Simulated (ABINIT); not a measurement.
# RbCl (Pm-3m): G0W0 in ABINIT against the k mesh

Wanted: the cheapest k mesh that holds the gap of RbCl (Pm-3m).

Method: LDA and many-body steps on it, plane waves, in ABINIT 10.8.3.

Report form: the programs' logs are mostly left out.

## 1. Starting point

The structure is cubic, space group Pm-3m (No. 221). The conventional cell has a = 3.936 Å, b = 3.936 Å, c = 3.936 Å, α = 90.00°, β = 90.00°, γ = 90.00°. Nearest to Rb lie 8 Cl at 3.41 Å. Nearest to Cl lie 8 Rb at 3.41 Å. Farther neighbours and most contacts between anions are not listed.

The cell and positions are those that the Materials Project relaxed with its own functionals (PBE, PBE+U or r2SCAN), kept fixed. This is not the form that RbCl usually takes at ambient conditions.

## 2. Empty states on the mesh, 2×2×2 mesh, 115 bands

This step: ABINIT 10.8.3; DFT, LDA, plane waves, norm-conserving pseudopotentials.

The sums over transitions need many empty states on a uniform mesh; this step solves for them.

run.abi reads:

```
acell 3*1.0 Angstrom
rprim 
  3.935970510000 0.000000000000 0.000000000000
  0.000000000000 3.935970510000 0.000000000000
  0.000000000000 0.000000000000 3.935970510000
ntypat 2
znucl 37 17
natom 2
typat 1 2
xred 
  0.000000000000 0.000000000000 0.000000000000
  0.500000000000 0.500000000000 0.500000000000
pp_dirpath "pseudos"
pseudos "Rb.upf, Cl.upf"
ecut 24
ngkpt 2 2 2
nshiftk 1
shiftk 0 0 0
kptopt 1
chksymbreak 0
irdden 1
istwfk *1
nband 115
prtvol 0
optdriver 6
gwr_task "HDIAGO"
paral_kgb 0
occopt 1
indata_prefix "in"
outdata_prefix "out"
tmpdata_prefix "tmp"
```

Command:

```bash
> OMP_NUM_THREADS=1 mpirun -n 4 abinit run.abi > log
```

The job ended after 9.9 s (4 MPI ranks of Arm Neoverse V2, shared host; peak memory 1.4 GiB).

This step gave:

```
gap                                                           : 4.524 eV
k of the valence top                                          : 0.5, 0.5, 0
k of the conduction bottom                                    : 0, 0, 0
least direct gap                                              : 4.620 eV
k points computed                                             : 4
lowest point of the top converged band, above the valence top : 73.7614 eV
```

On this mesh the gap is 4.524 eV.

The density comes from a self-consistent run that is not shown.

## 3. Empty states on the mesh, 1×1×1 mesh, 37 bands

Edit run.abi of step 2 so:

```diff
@@ -15,3 +15,3 @@
 ecut 24
-ngkpt 2 2 2
+ngkpt 1 1 1
 nshiftk 1
@@ -20,10 +20,10 @@
 chksymbreak 0
+iscf -2
 irdden 1
 istwfk *1
-nband 115
+nband 37
+nbdbuf 4
+tolwfr 1e-09
+nstep 60
 prtvol 0
-optdriver 6
-gwr_task "HDIAGO"
-paral_kgb 0
-occopt 1
 indata_prefix "in"
```

The job ended after 2.9 s (4 MPI ranks; peak memory 0.07 GiB; 11 s of CPU time).

This step gave:

```
gap                                                           : 4.620 eV
k of the valence top                                          : 0, 0, 0
k of the conduction bottom                                    : 0, 0, 0
least direct gap                                              : 4.620 eV
k points computed                                             : 1
lowest point of the top converged band, above the valence top : 28.74 eV
```

On this mesh the gap is 4.620 eV.

## 4. Empty states on the mesh, 4×4×4 mesh, 37 bands

Edit run.abi of step 3 so:

```diff
@@ -15,3 +15,3 @@
 ecut 24
-ngkpt 1 1 1
+ngkpt 4 4 4
 nshiftk 1
```

Elapsed: 5.7 s, on 4 MPI ranks; peak memory 0.26 GiB.

Numbers from this step:

| Property | Result |
| --- | --- |
| gap | 4.523 eV |
| k of the valence top | 0.5, 0.5, 0 |
| k of the conduction bottom | 0, 0, 0 |
| least direct gap | 4.620 eV |
| k points computed | 10 |
| lowest point of the top converged band, above the valence top | 26.78 eV |

On this mesh the gap is 4.523 eV.

## 5. Screening, 1×1×1 mesh, 33 bands, screening to 106.1 eV

The RPA dielectric matrix is built and inverted for each q.

This step: RPA screening on LDA, plane waves, norm-conserving pseudopotentials.

Edit run.abi of step 4 so:

```diff
@@ -15,3 +15,3 @@
 ecut 24
-ngkpt 4 4 4
+ngkpt 1 1 1
 nshiftk 1
@@ -20,10 +20,11 @@
 chksymbreak 0
-iscf -2
-irdden 1
 istwfk *1
-nband 37
-nbdbuf 4
-tolwfr 1e-09
-nstep 60
-prtvol 0
+occopt 1
+irdwfk 1
+optdriver 3
+nband 33
+ecuteps 3.9
+inclvkb 2
+awtr 1
+symchi 1
 indata_prefix "in"
```

Elapsed: 1.9 s, on 4 MPI ranks; peak memory 0.08 GiB.

This step gave:

| Quantity | Value |
| --- | --- |
| ε∞ with local fields, on this mesh, along the program's q direction | 6.202 |
| the same without local fields | 7.158 |
| plasma frequency | 19.02 eV |
| plane waves in the screening matrix | 147 |

Local fields lower ε∞ by 13 %. On a Γ-centred mesh this coarse the value itself is usually too large, while a short band sum pulls it down.

## 6. 1×1×1

This step: G0W0 on LDA, plane waves, norm-conserving pseudopotentials.

Edit run.abi of step 5 so:

```diff
@@ -23,8 +23,15 @@
 irdwfk 1
-optdriver 3
+optdriver 4
 nband 33
+gwcalctyp 0
+ecutsigx 24
+symsigma 1
+nkptgw 1
+kptgw 
+  0.0000000000 0.0000000000 0.0000000000
+bdgw 
+  6 11
 ecuteps 3.9
-inclvkb 2
-awtr 1
-symchi 1
+irdscr 1
+ppmodel 1
 indata_prefix "in"
```

The job ended after 1.9 s (4 MPI ranks; peak memory 0.1 GiB).

Numbers from this step:

* G0W0 gap on the points computed: 5.996 eV
* starting gap on the mesh: 4.620 eV
* k of the valence top: 0, 0, 0
* k of the conduction bottom: 0, 0, 0
* Z at the valence top: 0.739
* Z at the conduction bottom: 0.776
* least direct G0W0 gap on the computed points: 5.996 eV

## 7. Screening, 2×2×2 mesh, 33 bands, screening to 106.1 eV

This step: RPA screening on LDA, plane waves, norm-conserving pseudopotentials.

Edit run.abi of step 6 so:

```diff
@@ -15,3 +15,3 @@
 ecut 24
-ngkpt 1 1 1
+ngkpt 2 2 2
 nshiftk 1
@@ -23,15 +23,8 @@
 irdwfk 1
-optdriver 4
+optdriver 3
 nband 33
-gwcalctyp 0
-ecutsigx 24
-symsigma 1
-nkptgw 1
-kptgw 
-  0.0000000000 0.0000000000 0.0000000000
-bdgw 
-  6 11
 ecuteps 3.9
-irdscr 1
-ppmodel 1
+inclvkb 2
+awtr 1
+symchi 1
 indata_prefix "in"
```

It took 2.2 s on 4 MPI ranks; peak memory 0.09 GiB; 8.5 s of CPU time.

This step gave:

```yaml
eps_infinity_with_local_fields_on_this_mesh_along_the_program_s_q_direction: 3.127
the_same_without_local_fields: 3.616
plasma_frequency: 19.02 eV
plane_waves_in_the_screening_matrix: 147
```

## 8. 2×2×2

The self-energy is evaluated for the states that the input lists, and the levels follow from it, in one-shot runs by the linearised quasiparticle equation.

This step: G0W0 on LDA, plane waves, norm-conserving pseudopotentials.

Edit run.abi of step 7 so:

```diff
@@ -23,8 +23,17 @@
 irdwfk 1
-optdriver 3
+optdriver 4
 nband 33
+gwcalctyp 0
+ecutsigx 24
+symsigma 1
+nkptgw 2
+kptgw 
+  0.5000000000 0.5000000000 0.0000000000
+  0.0000000000 0.0000000000 0.0000000000
+bdgw 
+  6 10
+  6 11
 ecuteps 3.9
-inclvkb 2
-awtr 1
-symchi 1
+irdscr 1
+ppmodel 1
 indata_prefix "in"
```

Wall time 2.5 s (4 MPI ranks); peak memory 0.11 GiB.

Numbers from this step:

- G0W0 gap on the points computed: 7.261 eV
- starting gap on the mesh: 4.524 eV
- k of the valence top: 0.5, 0.5, 0
- k of the conduction bottom: 0, 0, 0
- Z at the valence top: 0.803
- Z at the conduction bottom: 0.858
- least direct G0W0 gap on the computed points: 7.352 eV

The gap on the mesh goes from 4.52 eV to 7.26 eV, a correction of +2.74 eV.

## 9. Screening, 4×4×4 mesh, 33 bands, screening to 106.1 eV

This step: RPA screening on LDA, plane waves, norm-conserving pseudopotentials.

Edit run.abi of step 8 so:

```diff
@@ -15,3 +15,3 @@
 ecut 24
-ngkpt 2 2 2
+ngkpt 4 4 4
 nshiftk 1
@@ -23,17 +23,8 @@
 irdwfk 1
-optdriver 4
+optdriver 3
 nband 33
-gwcalctyp 0
-ecutsigx 24
-symsigma 1
-nkptgw 2
-kptgw 
-  0.5000000000 0.5000000000 0.0000000000
-  0.0000000000 0.0000000000 0.0000000000
-bdgw 
-  6 10
-  6 11
 ecuteps 3.9
-irdscr 1
-ppmodel 1
+inclvkb 2
+awtr 1
+symchi 1
 indata_prefix "in"
```

Run time: 5.3 s. Hardware: 4 MPI ranks; peak memory 0.45 GiB.

This step gave:

- ε∞ with local fields, on this mesh, along the program's q direction: 2.613
- the same without local fields: 3.064
- plasma frequency: 19.02 eV
- plane waves in the screening matrix: 147

## 10. 4×4×4

This step: G0W0 on LDA, plane waves, norm-conserving pseudopotentials.

Edit run.abi of step 9 so:

```diff
@@ -23,8 +23,17 @@
 irdwfk 1
-optdriver 3
+optdriver 4
 nband 33
+gwcalctyp 0
+ecutsigx 24
+symsigma 1
+nkptgw 2
+kptgw 
+  0.5000000000 0.5000000000 0.0000000000
+  0.0000000000 0.0000000000 0.0000000000
+bdgw 
+  6 10
+  6 11
 ecuteps 3.9
-inclvkb 2
-awtr 1
-symchi 1
+irdscr 1
+ppmodel 1
 indata_prefix "in"
```

Elapsed: 3.4 s, on 4 MPI ranks; peak memory 0.51 GiB; 13 s of CPU time.

This step gave:

```yaml
g0w0_gap_on_the_points_computed: 7.418 eV
starting_gap_on_the_mesh: 4.523 eV
k_of_the_valence_top: 0.5, 0.5, 0
k_of_the_conduction_bottom: 0, 0, 0
least_direct_g0w0_gap_on_the_computed_points: 7.521 eV
```

Against the run before, the gap moves by +0.157 eV.

## 11. Side by side

Times are wall times on 4 MPI ranks of Arm Neoverse V2, shared host, good to a factor of about two. A run's time includes the screening step that it read.

```csv
run,mesh,bands,screening cutoff (eV),DFT gap (eV),gap on the mesh (eV),direct (eV),ε∞ used,time
1×1×1,1×1×1,33,106.1,4.620,5.996,5.996,6.20,3.8 s
2×2×2,2×2×2,33,106.1,4.524,7.261,7.352,3.13,4.7 s
4×4×4,4×4×4,33,106.1,4.523,7.418,7.521,2.61,8.7 s
```

## 12. Results

```yaml
1x1x1: 5.996 eV
2x2x2: 7.261 eV
4x4x4: 7.418 eV
known_limits: not at the basis limit; no spin-orbit coupling; coarse k mesh
```

**Reading.** The setting moved: k mesh. From 1×1×1 to 4×4×4 the gap moves by +1.42 eV, for 2.3 times the time. The last step still moves it by +0.157 eV. Bands and screening cutoff are coupled, so a series along one setting does not show full convergence. Bands and cutoff are finite, so the gap is not at the basis limit. The miss can reach some tenths of an eV and take either sign; the mesh is an error of its own. The 1×1×1 mesh is coarse for this cell, which bears on the long-range parts of exchange and screening. The many-body steps are scalar-relativistic: spin-orbit coupling is not in them.

[Paths, hosts, dates, memory and timing lines, banners, echoed tables and standing remarks are left out of the program output.]

[Logs are printed without paths, hosts, clocks, repeated set-up lines and the standing remarks that a program may print on its own settings, such as how far it seeks lower states.]

[Runs of the session that timed out or met a known fault of the program may be left out.]

[Hosts, paths, dates, database ids (printed as entryN), source tags and the programs' standing remarks are cut or masked in the printed files.]

[G0W0 gaps are taken among the corrected bands and points alone; a level outside them can change the order at an edge.]

[Where the unnamed code stands beside ABINIT at settings called matched, ABINIT's density can come from a denser mesh and the files from another edition; pairs whose starting gaps differed by over 0.03 eV were left out, so agreement reads better than it is.]
